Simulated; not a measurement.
# Ga2O3 (R-3c):Ga_i (6-fold void), thermodynamic levels from a 80-atom cell

Wanted: the transition levels of a self-interstitial in Ga2O3 (R-3c), from a cell of 80 host atoms with 1 Ga put in.

Calculated with an electronic-structure code; place-levels on PBEsol runs: charge-transition levels and formation energies with image-charge correction and potential alignment at the atomic sites; PAW set soft_1.

### Step 1. The starting structure

The cell holds 81 atoms: 33 Ga and 48 O. Cell: a = 10.665 Å, b = 10.665 Å, c = 10.665 Å, α = 55.9°, β = 55.9°, γ = 55.9°. It derives from Ga2O3 (space group R-3c). Nearest the centre at fractional (0.011, 0.009, 0.480): Ga81 at 0.00 Å, Ga61 at 1.95 Å, Ga13 at 1.95 Å, O49 at 1.95 Å, O6 at 1.95 Å, O55 at 2.08 Å, O28 at 2.08 Å, O80 at 2.21 Å.

Coordinates:

```xyz
81
Lattice="5.0010 2.8873 8.9658 -5.0010 2.8873 8.9658 0.0000 -5.7747 8.9658" Properties=species:S:1:pos:R:3 pbc="T T T"
Ga    0.0000    0.0000   11.5084
Ga    0.0000    0.0000    8.6647
Ga    0.0000    0.0000    1.9403
Ga    0.0000    0.0000    4.7840
O     0.7571    1.5760    5.6036
O     0.9863   -1.4437    5.6036
O    -1.7434   -0.1323    5.6036
O    -0.7571   -1.5760    7.8451
O     1.7434    0.1323    7.8451
O    -0.9863    1.4437    7.8451
Ga    0.0000   -2.8873   15.9913
Ga    0.0000   -2.8873   13.1476
Ga    0.0000   -2.8873    6.4232
Ga    0.0000   -2.8873    9.2670
O     0.7571   -1.3114   10.0866
O     0.9863   -4.3310   10.0866
O    -1.7434   -3.0197   10.0866
O    -0.7571   -4.4633   12.3280
O     1.7434   -2.7550   12.3280
O    -0.9863   -1.4437   12.3280
Ga   -2.5005    1.4437   15.9913
Ga   -2.5005    1.4437   13.1476
Ga   -2.5005    1.4437    6.4232
Ga   -2.5005    1.4437    9.2670
O    -1.7434    3.0197   10.0866
O    -1.5142    0.0000   10.0866
O    -4.2439    1.3114   10.0866
O    -3.2576   -0.1323   12.3280
O    -0.7571    1.5760   12.3280
O    -3.4868    2.8873   12.3280
Ga   -2.5005   -1.4437   20.4742
Ga   -2.5005   -1.4437   17.6305
Ga   -2.5005   -1.4437   10.9061
Ga   -2.5005   -1.4437   13.7499
O    -1.7434    0.1323   14.5695
O    -1.5142   -2.8873   14.5695
O    -4.2439   -1.5760   14.5695
O    -3.2576   -3.0197   16.8109
O    -0.7571   -1.3114   16.8109
O    -3.4868    0.0000   16.8109
Ga    2.5005    1.4437   15.9913
Ga    2.5005    1.4437   13.1476
Ga    2.5005    1.4437    6.4232
Ga    2.5005    1.4437    9.2670
O     3.2576    3.0197   10.0866
O     3.4868    0.0000   10.0866
O     0.7571    1.3114   10.0866
O     1.7434   -0.1323   12.3280
O     4.2439    1.5760   12.3280
O     1.5142    2.8873   12.3280
Ga    2.5005   -1.4437   20.4742
Ga    2.5005   -1.4437   17.6305
Ga    2.5005   -1.4437   10.9061
Ga    2.5005   -1.4437   13.7499
O     3.2576    0.1323   14.5695
O     3.4868   -2.8873   14.5695
O     0.7571   -1.5760   14.5695
O     1.7434   -3.0197   16.8109
O     4.2439   -1.3114   16.8109
O     1.5142    0.0000   16.8109
Ga    0.0000    2.8873   20.4742
Ga    0.0000    2.8873   17.6305
Ga    0.0000    2.8873   10.9061
Ga    0.0000    2.8873   13.7499
O     0.7571    4.4633   14.5695
O     0.9863    1.4437   14.5695
O    -1.7434    2.7550   14.5695
O    -0.7571    1.3114   16.8109
O     1.7434    3.0197   16.8109
O    -0.9863    4.3310   16.8109
Ga    0.0000    0.0000   24.9572
Ga    0.0000    0.0000   22.1134
Ga    0.0000    0.0000   15.3891
Ga    0.0000    0.0000   18.2328
O     0.7571    1.5760   19.0524
O     0.9863   -1.4437   19.0524
O    -1.7434   -0.1323   19.0524
O    -0.7571   -1.5760   21.2938
O     1.7434    0.1323   21.2938
O    -0.9863    1.4437   21.2938
Ga    0.0132   -2.7118    4.4829
```

Known beforehand: the electronic dielectric constant, (4.48, 4.48, 4.34), and the static one, (13.08, 13.08, 18.82), from a response run on this crystal (DFPT, PBEsol) at that run's own cell.

The cell's shortest repeat is 10.0 Å.

### Step 2. The runs of each charge state

Levels follow from differences of total energies between charge states, each relaxed by itself.

Each atom starts 0.05 Å or so off its site in a random direction. Forces are taken at one point at (¼, ¼, ¼). The cell holds 1 electron fewer than the neutral one, with a uniform background that keeps it neutral on the whole.

The sampling was tested on the host first: at the k-points planned (1x1x1 shifted 0.25 0.25 0.25) its energy lies 0.008 eV an atom from the dense-mesh value, under the bound of 0.02 eV set for this test; that bounds the host's error, not the defect's.

One state's input; the others differ in charge, spin, start and seed, and in occupations where the table says so.

qp1.relax/input.yaml reads:

```yaml
crystal:
  lattice:
    - [2.50051634, 1.4436738, 4.48291352]
    - [-2.50051634, 1.4436738, 4.48291352]
    - [0.0, -2.88734754, 4.48291354]
  atoms:
    - { symbol: Ga, position: [0.85572467, 0.85572467, 0.85572467] }
    - { symbol: Ga, position: [0.64427533, 0.64427533, 0.64427533] }
    - { symbol: Ga, position: [0.14427533, 0.14427533, 0.14427533] }
    - { symbol: Ga, position: [0.35572467, 0.35572467, 0.35572467] }
    - { symbol: O, position: [0.75, 0.4472156, 0.0527844] }
    - { symbol: O, position: [0.4472156, 0.0527844, 0.75] }
    - { symbol: O, position: [0.0527844, 0.75, 0.4472156] }
    - { symbol: O, position: [0.25, 0.5527844, 0.9472156] }
    - { symbol: O, position: [0.9472156, 0.25, 0.5527844] }
    - { symbol: O, position: [0.5527844, 0.9472156, 0.25] }
  supercell: [2, 2, 2]
  defects:
    - { interstitial: { symbol: Ga, position: [0.011448, 0.008816, 0.479736] } }
total_charge: 1
basis:
  ecutwfc: 420
  xc_grid: 2
hamiltonian:
  xc: pbesol
  pseudopotentials: { kind: paw, paw: { folder: soft_1 }, xc_functional: pbe }
kpoints:
  mp_grid: { grid: [1, 1, 1], shift: [0.25, 0.25, 0.25] }
scf:
  occupations: { method: fixed }
  max_iter: 80
output:
  forces: true
  charged_corrections:
    epsilon: [4.48, 4.48, 4.34]
    static_epsilon: [13.08, 13.08, 18.82]
relax:
  f_tol: 0.02
  max_steps: 80
  random_displacement: { amplitude: 0.05, seed: 8527 }
checkpoint:
  write: "../qp1.relax.run"
  compress: false
  write_wavefunctions: true
  write_every: 100000
```

Launch:

```sh
> dft run input.yaml --threads 4 --pin off --max-ram 15073MiB --backend cpu --events-out ev --progress --plain --runs-dir out
```

Defect states can disperse in a cell of this size, so the energy is taken again at a 2×2×2 shifted mesh, on the relaxed structure.

The run of this state that the levels use, under PBEsol:

qp1.point/input.yaml reads:

```yaml
crystal:
  checkpoint: "../qp1.relax.run"
  host: checkpoint
total_charge: 1
basis:
  ecutwfc: 420
  xc_grid: 2
hamiltonian:
  xc: pbesol
  pseudopotentials: { kind: paw, paw: { folder: soft_1 }, xc_functional: pbe }
kpoints:
  mp_grid: { grid: [2, 2, 2], shift: [0.5, 0.5, 0.5] }
scf:
  occupations: { method: fermi_dirac, width: 0.01 }
  max_iter: 80
output:
  forces: true
  eigenvalues: true
  charged_corrections:
    epsilon: [4.48, 4.48, 4.34]
    static_epsilon: [13.08, 13.08, 18.82]
    defect_position: [0.011448, 0.008816, 0.479736]
  eigenstates: { localisation: true }
  populations: true
  band_densities: [{ bands: [v1, v1] }, { bands: [c1, c1] }]
  write_density: true
  write_potential: true
  volumetric_format: npy
  elf: true
checkpoint:
  read: "../qp1.relax.run"
  write: "../qp1.point.run"
  compress: false
  write_wavefunctions: false
  write_every: 100000
```

Relaxations under PBEsol at one point at (¼, ¼, ¼); times on 4 threads of Arm Neoverse V1, shared host:

| charge | moment (μB) | occupations | outcome | steps | largest displacement against the far atoms (Å) | time |
| --- | --- | --- | --- | --- | --- | --- |
| 0 | 1 | fixed | converged | 10 | 0.51 | 7.1 min |
| +1 | 0 | fixed | converged | 6 | 0.49 | 2.2 min |
| +2 | 1 | fixed | converged | 6 | 0.49 | 4.4 min |
| +3 | 0 | fixed | converged | 6 | 0.48 | 2.2 min |

Single points under PBEsol at a 2×2×2 shifted mesh; times on 4 threads of Arm Neoverse V1, shared host:

| charge | moment (μB) | occupations | outcome | time |
| --- | --- | --- | --- | --- |
| 0 | 1 | fermi-dirac | converged | 5.6 min |
| +1 | 0 | fermi-dirac | converged | 2.6 min |
| +2 | 1 | fermi-dirac | converged | 6.4 min |
| +3 | 0 | fermi-dirac | converged | 2.4 min |

Distances (Å) from Ga81 to the nearest atoms after relaxation with PBEsol:

| charge | moment (μB) | 1. | 2. | 3. | 4. | 5. | 6. |
| --- | --- | --- | --- | --- | --- | --- | --- |
| 0 | 1 | O 2.04 | O 2.04 | O 2.04 | O 2.13 | O 2.13 | O 2.13 |
| +1 | 0 | O 1.97 | O 1.97 | O 1.97 | O 1.97 | O 1.97 | O 1.97 |
| +2 | 1 | O 1.97 | O 1.97 | O 1.97 | O 1.97 | O 1.97 | O 1.97 |
| +3 | 0 | O 1.97 | O 1.97 | O 1.97 | O 1.97 | O 1.97 | O 1.97 |

### Step 3. place-levels, PBEsol

A charged cell interacts with its images and the background, and its potential has another zero than the host's. place-levels removes the first by a point-charge model, screened by the static dielectric constant since the ions have relaxed around the charge, and the second by comparing potentials at atoms far from the defect.

The host is a run of the defect-free crystal in the same cutoffs, grids and k-points, so that basis and sampling errors cancel in part in the differences. The host is run in a cell of 10 atoms on a matching mesh. Its band edges are searched through the zone by a band path, so the gap is smaller than, or equal to, that on the mesh. Chemical potentials are energies per atom of Ga (alpha-Ga (Cmce)), run with the same functional and cutoff.

levels.point.yaml reads:

```yaml
host:
  run: host.point.run
states: [q0_M1.point.run, qp1.point.run, qp2_M1.point.run, qp3.point.run]
geometry_from:
  q0_M1.point.run: q0_M1.relax.run
  qp1.point.run: qp1.relax.run
  qp2_M1.point.run: qp2_M1.relax.run
  qp3.point.run: qp3.relax.run
  host.point.run: host.relax.run
chemical_potentials:
  Ga:
    energy: -3743.205341
    dataset: <sha256 of the dataset>
epsilon: [4.48, 4.48, 4.34]
static_epsilon: [13.08, 13.08, 18.82]
vertical:
  - { from: qp1.point.run, to: qp1.point_neutral.run }
  - { from: qp2_M1.point.run, to: qp2_M1.point_neutral.run }
  - { from: qp3.point.run, to: qp3.point_neutral.run }
```

Launch:

```sh
> dft place-levels levels.point.yaml -- --threads 4 --pin off --max-ram 15073MiB
```

Numbers of over 12 decimals in the logs are rounded to 6 here.

The program printed:

```text
[... repeated set-up lines and file paths are left out, and long positions are rounded to six places ...]
(+3/+2) 2.706 eV above the valence edge (+3.204 eV without the band-filling correction), in the conduction band; not on the lower envelope
(+2/+1) 2.698 eV above the valence edge (+3.429 eV without the band-filling correction), 0.000 eV under the conduction edge; not on the lower envelope
(+1/0) 3.551 eV above the valence edge (+4.018 eV without the band-filling correction), in the conduction band
(+3/+1) 2.702 eV above the valence edge (+3.317 eV without the band-filling correction), in the conduction band: charges between them are lowest nowhere
formation energy of charge +3: -3.952 eV with the Fermi level at the valence edge
formation energy of charge +2: -1.247 eV with the Fermi level at the valence edge
formation energy of charge +1: +1.452 eV with the Fermi level at the valence edge
formation energy of charge 0: +5.003 eV with the Fermi level at the valence edge
vertical +1 to 0: no energy, since no alignment is typed
  the change from vertical[0].from (qp1.point.run) to vertical[0].to (qp1.point_neutral.run): by its potential at epsilon [4.48, 4.48, 4.34] it stands at 1.000 1.000 0.499, with an rms radius of about 6.4 Å (3.7 3.7 3.7 Å across the planes of the cell's [...]
vertical +2 to 0: no energy, since no alignment is typed
  the change from vertical[1].from (qp2_M1.point.run) to vertical[1].to (qp2_M1.point_neutral.run): by its potential at epsilon [4.48, 4.48, 4.34] it stands at 0.999 0.000 0.500, with an rms radius of about 5.8 Å (3.3 3.3 3.3 Å across the planes of the cell's [...]
vertical +3 to 0: no energy, since no alignment is typed
  the change from vertical[2].from (qp3.point.run) to vertical[2].to (qp3.point_neutral.run): by its potential at epsilon [4.48, 4.48, 4.34] it stands at 0.000 0.000 0.499, with an rms radius of about 5.6 Å (3.2 3.2 3.2 Å across the planes of the cell's [...]
  edges by pbesol, gap 2.698 eV; the host is sampled to repeats of 20.00 Å
  the defect's cells are sampled to repeats of 20.00 Å, like sampling
  charge +3: -150508.3492 eV with its correction of +2.065 eV, at epsilon [13.08, 13.08, 18.82], aligned at sites: +0.2290 eV, mean over 28 atomic sites at or beyond 5.00 Å from the defect at [0.0114, 0.0088, 0.4797], with +0.000000 for the charge's moments [...]
  charge +2: -150496.1933 eV with its correction of +1.165 eV, at epsilon [13.08, 13.08, 18.82], aligned at sites: +0.2762 eV, mean over 28 atomic sites at or beyond 5.00 Å from the defect at [0.0114, 0.0088, 0.4797], with +0.000000 for the charge's moments [...]
  charge +1: -150483.8127 eV with its correction of +0.476 eV, at epsilon [13.08, 13.08, 18.82], aligned at sites: +0.3229 eV, mean over 28 atomic sites at or beyond 5.00 Å from the defect at [0.0114, 0.0088, 0.4797], with +0.000000 for the charge's moments [...]
  charge 0: +0.000 eV for its dipole among its images, +0.000 omitted
  of states[3] (qp3.point.run): it parts from the run at its places by a charge that spreads by about 3.2 Å along one vector (1.4 Å or more is wide), by its potential at epsilon [4.48, 4.48, 4.34], taken for that of held ions (one typed too small widens it), [...]
  of states[2] (qp2_M1.point.run): it parts from the run at its places by a charge that spreads by about 3.3 Å along one vector (1.4 Å or more is wide), by its potential at epsilon [4.48, 4.48, 4.34], taken for that of held ions (one typed too small widens [...]
  of states[1] (qp1.point.run): it parts from the run at its places by a charge that spreads by about 3.7 Å along one vector (1.4 Å or more is wide), by its potential at epsilon [4.48, 4.48, 4.34], taken for that of held ions (one typed too small widens it), [...]
  of states[0] (q0_M1.point.run): a band-filling correction moves a carrier to the host's band edge, which changes its energy by -1.696 eV; its displacements don't fall off away from the defect: farther atoms stand 0.027 Å off the host's places. [...]
  of vertical[0].from (qp1.point.run): its displacements don't fall off away from the defect: farther atoms stand 0.038 Å off the host's places. [...]
  of vertical[0].to (qp1.point_neutral.run): its displacements don't fall off away from the defect: farther atoms stand 0.038 Å off the host's places. [...]
  of vertical[1].from (qp2_M1.point.run): its displacements don't fall off away from the defect: farther atoms stand 0.039 Å off the host's places. [...]
  of vertical[1].to (qp2_M1.point_neutral.run): its displacements don't fall off away from the defect: farther atoms stand 0.039 Å off the host's places. [...]
  of vertical[2].from (qp3.point.run): its displacements don't fall off away from the defect: farther atoms stand 0.038 Å off the host's places. [...]
  of vertical[2].to (qp3.point_neutral.run): its displacements don't fall off away from the defect: farther atoms stand 0.038 Å off the host's places. [...]
```

Elapsed: 0.55 s, on 4 threads of Arm Neoverse V1, shared host.

Under PBEsol the gap is 2.70 eV, (+3/+2) 2.71 (outside the gap) (with band filling), (+2/+1) 2.70 (with band filling), (+1/0) 3.55 (outside the gap) (with band filling) eV.

(Continued in part 2 of 2.)

[Logs are printed without paths, hosts, clocks, repeated set-up lines and the standing remarks that a program may print on its own settings, such as how far it seeks lower states.]

[Hosts, paths, dates, database ids (printed as entryN), source tags and the programs' standing remarks are cut or masked in the printed files.]

[Where a table of states has a column of steps, it counts the stored structures, which are thinned; the runs took as many ionic steps or more.]

[A defect's name tells the site on which it was built; relaxed atoms can leave that site.]

[For some hosts the program warned that the k-mesh of the response run may be too coarse for force constants and the static dielectric constant; such warnings are not shown here.]
